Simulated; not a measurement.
# The GaP/InP superlattice along [001]: levels across the interface, part 4 of 4

Wanted: how the levels line up in the GaP/InP superlattice along [001]. Spin–orbit coupling is left out of the bands throughout.

DFT, LDA, plane-wave PAW, scalar-relativistic; PAW set soft_1.

So far, gap on the k-mesh (eV): step 3 (layer-resolved bands, DOS and potential) 0.410.

### Step 5. An end member: InP

System of this step: InP. The structure is cubic, space group F-43m (No. 216). Conventional cell: a = 5.861 Å, b = 5.861 Å, c = 5.861 Å, α = 90.00°, β = 90.00°, γ = 90.00°. Nearest to In lie 4 P at 2.54 Å. Nearest to P lie 4 In at 2.54 Å. Farther neighbours are not listed.

The pure end member fixes one end of the scale.

File input.yaml:

```yaml
crystal:
  lattice:
    - [4.1443528445, 0.0, 0.0]
    - [0.0, 4.1443528445, 0.0]
    - [0.0, 0.0, 5.861]
  atoms:
    - { symbol: In, position: [0.0, 0.0, 0.0] }
    - { symbol: P, position: [0.5, 0.0, 0.25] }
    - { symbol: In, position: [0.5, 0.5, 0.5] }
    - { symbol: P, position: [0.0, 0.5, 0.75] }
kpoints:
  mp_grid: { grid: [8, 8, 6] }
scf:
  occupations: { method: fermi_dirac, width: 0.02 }
  n_extra_bands: 8
hamiltonian:
  xc: lda
  pseudopotentials: { kind: paw, paw: { folder: soft_1 }, xc_functional: pbe }
output:
  forces: true
  stress: true
  write_potential: true
  volumetric_format: []
  dos:
    projected: true
    de: 0.05
    e_range: [-30, 12]
    nscf_kmesh: { grid: [12, 12, 8] }
```

On the command line:

```sh
$ dft run input.yaml --threads 4 --pin off --max-ram 11264MiB --backend cpu --events-out ev --progress --plain --runs-dir out
```

Numbers of over 12 decimals in the logs are rounded to 6 here.

The log of the run:

```text
[...]
Crystal: 4 atoms, lattice volume = 100.667 Å³
Basis set: ecut = 420 eV, 1923 PW (Γ)
Bands: 26, of which v1, the nominal top of the filled ones, is band 18 counted from 1 (17 counted from 0)
Symmetry: 16 space group operations
[...]
k-points: 60 of 384 (time reversal used)
[...]
SCF iter   1: F=—  HF=-12367.701706 eV  |F-HF|=—  |Δ(HF+E_count)|=         —  Δρ=3.23e-2  dr2=1.55e0  ethr=3.10e-3  ⟨swp⟩=8.3  Hψ=9145  notcnv=0
[...]
SCF iter   7: F=-12367.201025 eV  HF=-12367.201025 eV  |F-HF|=7.43e-9  |Δ(HF+E_count)|=   2.34e-7  Δρ=3.26e-6  dr2=1.00e-8  ethr=2.78e-10  ⟨swp⟩=17.4  Hψ=12427  notcnv=0
SCF 1 converged in 7 iterations: F = -12367.201025 eV  dr2 = 1.00e-8
[...]
SCF converged after 7 iterations
Free energy (F): -12367.201025 eV
[...]
Internal energy: -12367.201025 eV  (E = F + TS)
E sigma→0 (E₀):  -12367.201025 eV
Entropy (-TS):   -0.000000 eV (-0.000 meV/atom)
Fermi energy:    7.025600 eV
[...]
--- Stress (GPa, compression-positive) ---
       -1.195170       0.000000       0.000000
        0.000000      -1.195170       0.000000
        0.000000       0.000000      -1.217372
  P = ⅓ Tr σ = -1.2026 GPa (-12.026 kbar)
--- Band table (eV; the first three rows and the last of 60) ---
  k-point 0: bands = [... 14 lower, 4.4163, 6.7737, 6.7740, 6.7740, 7.2538, 8.3739, 8.8901, 10.7328, ... 4 higher]
  k-point 1: bands = [... 14 lower, 4.5253, 5.7517, 6.5126, 6.5126, 8.2555, 8.4319, 9.0678, 10.3934, ... 4 higher]
  k-point 2: bands = [... 14 lower, 4.8426, 4.8426, 5.9403, 5.9403, 8.6594, 9.2862, 9.4804, 9.7309, ... 4 higher]
  k-point 59: bands = [... 14 lower, 3.7700, 3.7700, 3.7998, 3.7998, 10.9529, 10.9529, 11.0389, 11.0389, ... 4 higher]
```

Run time: 11 s. Hardware: 4 threads of Arm Neoverse V2, shared host; peak memory 0.45 GiB.

Numbers from this step:

```yaml
free_energy: -12367.2010 eV
fermi_energy: 7.026 eV
pressure: -1.203 GPa
gap_on_the_k_mesh: 0.4798 eV
share_of_occupied_states_in_no_projected_shell: 0.0024 of the occupied states in the window
```

Simulated valence spectra by photon energy, shown to 13 eV, since a deeper line would dwarf them at some energies; the 100 % can be that line's tail at the edge; this run's widths, added to any smearing of the DOS itself: Gaussian 0.15 eV, Lorentzian 0.05 eV plus 0.05 an eV of depth. Table of intensity by binding energy, zero at the valence-band maximum; values in % of the maximum within 13 eV:

| binding energy (eV) | 21.2 eV | 60 eV | 1486.7 eV | 5950 eV |
| --- | --- | --- | --- | --- |
| -1.0 | 0.857 | 0.697 | 0.764 | 0.973 |
| -0.5 | 1.36 | 0.795 | 0.881 | 1.15 |
| 0.0 | 5.48 | 1.36 | 1.49 | 1.90 |
| 0.5 | 34.2 | 4.84 | 5.45 | 7.25 |
| 1.0 | 82.6 | 9.96 | 12.0 | 17.8 |
| 1.5 | 92.2 | 10.5 | 13.7 | 23.0 |
| 2.0 | 99.6 | 10.8 | 15.2 | 28.3 |
| 2.5 | 83.9 | 8.99 | 13.4 | 26.8 |
| 3.0 | 69.9 | 7.74 | 12.3 | 26.3 |
| 3.5 | 22.8 | 3.80 | 6.20 | 14.2 |
| 4.0 | 13.9 | 3.41 | 5.98 | 15.3 |
| 4.5 | 17.1 | 4.09 | 7.71 | 21.5 |
| 5.0 | 25.8 | 5.36 | 11.1 | 34.4 |
| 5.5 | 49.0 | 8.25 | 19.5 | 69.1 |
| 6.0 | 13.3 | 3.86 | 7.02 | 20.9 |
| 6.5 | 3.40 | 2.89 | 3.78 | 7.19 |
| 7.0 | 1.96 | 3.09 | 3.73 | 5.79 |
| 7.5 | 1.68 | 3.57 | 4.27 | 6.23 |
| 8.0 | 2.00 | 4.34 | 5.38 | 8.01 |
| 8.5 | 3.62 | 5.82 | 8.02 | 13.2 |
| 9.0 | 12.9 | 11.1 | 19.5 | 38.2 |
| 9.5 | 24.2 | 17.6 | 33.8 | 71.3 |
| 10.0 | 18.5 | 16.1 | 28.9 | 60.5 |
| 10.5 | 11.4 | 15.0 | 23.2 | 44.6 |
| 11.0 | 6.19 | 16.4 | 21.5 | 35.6 |
| 11.5 | - | 20.7 | 23.0 | 29.6 |
| 12.0 | - | 30.1 | 31.0 | 33.3 |
| 12.5 | - | 50.4 | 50.7 | 51.7 |

From the valence-band maximum. Planar mean, electrostatic potential against z:

| z (Å) | planar mean, electrostatic potential (eV) |
| --- | --- |
| 0.00 | -4.20 |
| 0.15 | -4.09 |
| 0.44 | -3.28 |
| 0.59 | -2.73 |
| 0.73 | -2.37 |
| 1.03 | -2.79 |
| 1.17 | -3.28 |
| 1.32 | -3.63 |
| 1.61 | -3.63 |
| 1.76 | -3.28 |
| 1.90 | -2.79 |
| 2.20 | -2.37 |
| 2.34 | -2.73 |
| 2.49 | -3.28 |
| 2.78 | -4.09 |
| 2.93 | -4.20 |
| 3.22 | -3.77 |
| 3.37 | -3.28 |
| 3.52 | -2.73 |
| 3.81 | -2.41 |
| 3.96 | -2.79 |
| 4.10 | -3.28 |
| 4.40 | -3.74 |
| 4.54 | -3.63 |
| 4.69 | -3.28 |
| 4.98 | -2.41 |
| 5.13 | -2.37 |
| 5.27 | -2.73 |
| 5.57 | -3.77 |
| 5.71 | -4.09 |

The spectra weight each projected shell by its atomic cross section (Dirac–Hartree–Slater) and angular factor, for linear light with the analyser at 54.7° from the polarisation. Broadening, on top of any smearing of the DOS itself: a Gaussian of 0.15 eV and a Lorentzian of 0.05 eV plus 0.05 times the binding energy (full widths), Fermi edge at 300 K. Curves are cut 10 eV under the photon energy, above any shell that the free atom's threshold puts out of reach, or at the lower edge of the window: 11.2 eV at 21.2 eV, 15.8 eV at 60 eV, 15.8 eV at 1486.7 eV and 15.8 eV at 5950 eV. Dipole terms alone, which is rough above 3 keV; no background, satellites or final-state effects.

Share of each shell in the spectrum's area (%), by photon energy:

| shell | 21.2 eV | 60 eV | 1486.7 eV | 5950 eV |
| --- | --- | --- | --- | --- |
| In 5s | 0.4 | 0.1 | 1.6 | 7.6 |
| In 5p | 27.6 | 0.1 | 1.2 | 3.7 |
| In 4d | 0.0 | 96.8 | 92.2 | 80.7 |
| P 3s | 4.4 | 0.8 | 3.2 | 6.8 |
| P 3p | 67.6 | 2.1 | 1.8 | 1.1 |

### Step 6. Outcome

**Reading.** No offset is given: the bulk runs kept a spacing along [001] that differs by 1.3 % from that of the relaxed layers, so they aren't the layers' strain state. A full set of core levels wasn't obtained in this session. At 21.2 eV the valence spectrum has its highest listed peaks within 10.8 eV at 1.5 eV (P 3p), 2.0 eV (P 3p) and 5.8 eV (P 3p). At 1486.7 eV the valence spectrum has its highest listed peaks within 13 eV at 2.5 eV (mixed, P 3p leading), 5.8 eV (mixed, In 5s leading) and 9.9 eV (P 3s), and the deeper In 4d line at 14.3 eV is higher still (without the spin–orbit splitting that a measurement shows). The shell named is the one with most of the intensity, cross sections included, not always the one with most states there. In the main run, from 1486.7 eV towards hard X-rays the P 3s share grows by 9 points, as its cross section falls more slowly with photon energy than those of the shells it gains on. Semilocal functionals put filled localised shells such as Ga 3d too near the top of the filled states. Spin–orbit coupling is left out, which matters for the heavy atoms here.

[Logs are printed without paths, hosts, clocks, repeated set-up lines and the standing remarks that a program may print on its own settings, such as how far it seeks lower states.]

[Hosts, paths, dates, database ids (printed as entryN), source tags and the programs' standing remarks are cut or masked in the printed files.]

[Maps of the electrostatic potential energy from the program leave out the sawtooth potential of an applied field or a dipole correction, so their vacuum need not be flat; work functions include it.]
